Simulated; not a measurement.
Computed results, one entry a study.

### AlN (Fm-3m): the cell at rest

Symmetry: Fm-3m, No. 225, cubic system. The conventional cell has a = 4.010 Å, b = 4.010 Å, c = 4.010 Å, α = 90.00°, β = 90.00°, γ = 90.00°. Nearest to Al lie 6 N at 2.01 Å. Nearest to N lie 6 Al at 2.01 Å. Farther neighbours and most contacts between anions are not listed.

```
Al N
1.0
     0.00000    2.00510    2.00510
     2.00510    0.00000    2.00510
     2.00510    2.00510    0.00000
Al N
1 1
Direct
  0.50000 0.50000 0.50000
  0.00000 0.00000 0.00000
```

```yaml
method: DFT LDA, scalar-relativistic, plane waves, PAW; PAW set soft_1
program: unnamed code
settings_of_one_run: cutoff 420 eV, 12×12×12 k-mesh, fixed occupations, PAW set soft 1
cost: 4 runs, 3 s in all on 4 threads of Arm Neoverse V1, shared host (the runs of this entry)
notes: The PAW files were made for PBE and serve the other functionals too.
space_group_after_relaxation_within_0p01_a: Fm-3m
lattice_constant_a: 4.010 Å
lattice_constant_b: 4.010 Å
lattice_constant_c: 4.010 Å
volume_per_atom: 8.06 Å³
gap_on_the_k_mesh: 4.71 eV
```

The forces vanish by symmetry and the pressure is 0.006 GPa, within the tolerances set. The cell now holds 8.06 Å³/atom. The relaxation keeps the symmetry of its start, so it says nothing on stability against lower symmetry.

[Logs are printed without paths, hosts, clocks, repeated set-up lines and the standing remarks that a program may print on its own settings, such as how far it seeks lower states.]

[Hosts, paths, dates, database ids (printed as entryN), source tags and the programs' standing remarks are cut or masked in the printed files.]
